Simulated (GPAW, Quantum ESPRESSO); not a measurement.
The O K edge of atom 3 in SrMoO3 (Pm-3m), with 2 Mo at 2.04 Å (linear, site symmetry 4/mmm), was computed in 2 ways: excited-electron core hole (neutral cell) and no core hole. Program and functional: Quantum ESPRESSO XSpectra, LDA, Lorentzian half width 0.3 eV up to 4 eV, rising linearly to 2.5 eV at 25 eV; cells of 5 and 10 atoms (the run without a hole in the smaller).

Each run is counted from its own lowest empty level or Fermi level and scaled to a mean of 1 over its first 20 eV.

| E (eV) | run 1 | run 2 |
| --- | --- | --- |
| -2.0 | 0.06 | 0.06 |
| -1.4 | 0.09 | 0.09 |
| -0.8 | 0.17 | 0.16 |
| -0.2 | 0.58 | 0.48 |
| 0.4 | 0.99 | 1.48 |
| 1.0 | 0.71 | 1.39 |
| 1.6 | 0.58 | 0.60 |
| 2.2 | 1.05 | 0.46 |
| 2.8 | 1.68 | 0.66 |
| 3.4 | 2.31 | 0.99 |
| 4.0 | 2.11 | 1.69 |
| 4.6 | 1.96 | 1.93 |
| 5.2 | 1.48 | 2.17 |
| 5.8 | 1.02 | 2.02 |
| 6.4 | 0.75 | 1.50 |
| 7.0 | 0.73 | 0.94 |
| 7.6 | 0.85 | 0.74 |
| 8.2 | 0.96 | 0.79 |
| 8.8 | 1.04 | 0.79 |
| 9.4 | 1.12 | 0.87 |
| 10.0 | 1.20 | 0.96 |
| 10.6 | 1.18 | 1.09 |
| 11.2 | 1.05 | 1.20 |
| 11.8 | 0.89 | 1.17 |
| 12.4 | 0.75 | 1.03 |
| 13.0 | 0.66 | 0.87 |
| 13.6 | 0.62 | 0.75 |
| 14.2 | 0.63 | 0.67 |
| 14.8 | 0.69 | 0.64 |
| 15.4 | 0.75 | 0.66 |
| 16.0 | 0.80 | 0.70 |
| 16.6 | 0.83 | 0.74 |
| 17.2 | 0.82 | 0.76 |
| 17.8 | 0.78 | 0.76 |
| 18.4 | 0.73 | 0.73 |
| 19.0 | 0.67 | 0.69 |
| 19.6 | 0.63 | 0.65 |
| 20.2 | 0.59 | 0.60 |
| 20.8 | 0.57 | 0.56 |
| 21.4 | 0.55 | 0.52 |
| 22.0 | 0.55 | 0.50 |
| 22.6 | 0.57 | 0.49 |
| 23.2 | 0.59 | 0.49 |
| 23.8 | 0.62 | 0.50 |
| 24.4 | 0.65 | 0.51 |
| 25.0 | 0.68 | 0.53 |
| 25.6 | 0.71 | 0.55 |
| 26.2 | 0.75 | 0.57 |
| 26.8 | 0.78 | 0.60 |
| 27.4 | 0.81 | 0.62 |
| 28.0 | 0.84 | 0.65 |
| 28.6 | 0.86 | 0.68 |
| 29.2 | 0.87 | 0.71 |
| 29.8 | 0.88 | 0.73 |
| 30.4 | 0.87 | 0.75 |
| 31.0 | 0.85 | 0.77 |
| 31.6 | 0.82 | 0.76 |

**Question.** Which run is which?

Run 1: excited-electron core hole (neutral cell) (area from −2 to 6 eV 8.8, main maxima 0.1 eV (1.09), 3.6 eV (2.37), 4.3 eV (2.14) and 10.3 eV (1.21)). Run 2: no core hole (area from −2 to 6 eV 8.3, main maxima 0.7 eV (1.88), 5.4 eV (2.24), 11.4 eV (1.21) and 17.5 eV (0.76)). With each curve scaled to its own mean, the area from −2 to 6 eV with the hole is 8.8 against 8.3, and the centre of weight from −1 to 20 eV moves by -0.1 eV (first and strongest maxima below 20 eV: 0.7 eV (1.88), 5.4 eV (2.24) and 11.4 eV (1.21) without the hole, 0.1 eV (1.09), 3.6 eV (2.37), 4.3 eV (2.14) and 10.3 eV (1.21) with it); the shape changes all the same, by 41 % r.m.s.

Measured cost of this study's runs, whether or not they are used above (LDA, SrMoO3, cutoff 50 Ry), on shared hosts:

| program | run | atoms | k-mesh | core hole | hardware | wall time |
| --- | --- | --- | --- | --- | --- | --- |
| Quantum ESPRESSO's pw.x | SCF | 5 | 7×7×7 | – | 4 MPI ranks of Arm Neoverse V2 | 21 s |
| Quantum ESPRESSO's xspectra.x | a stored spectrum broadened anew | 5 | 7×7×7 | – | 1 thread of Arm Neoverse V2 | 6.9 s |
| Quantum ESPRESSO's pw.x | SCF | 10 | 6×6×6 | XCH | 4 MPI ranks of Arm Neoverse V2 | 89 s |
| Quantum ESPRESSO's xspectra.x | a stored spectrum broadened anew | 10 | 7×7×7 | XCH | 1 thread of Arm Neoverse V2 | 7.6 s |

Each time is that of one step. Some steps read the files of earlier runs, which need not all be listed here.

[Hosts, paths, dates, database ids (printed as entryN), source tags and the programs' standing remarks are cut or masked in the printed files.]

[Lists of maxima count a maximum above −3 eV only where it reaches 4 % of the highest in the window and stands out from its surroundings by 2 % of it (1.5 % where it reaches 55 %); shoulders and weaker maxima are passed over, and of the rest the first, up to two pre-edge ones and the few strongest are named.]

[This study's Quantum ESPRESSO runs used version 7.5.]
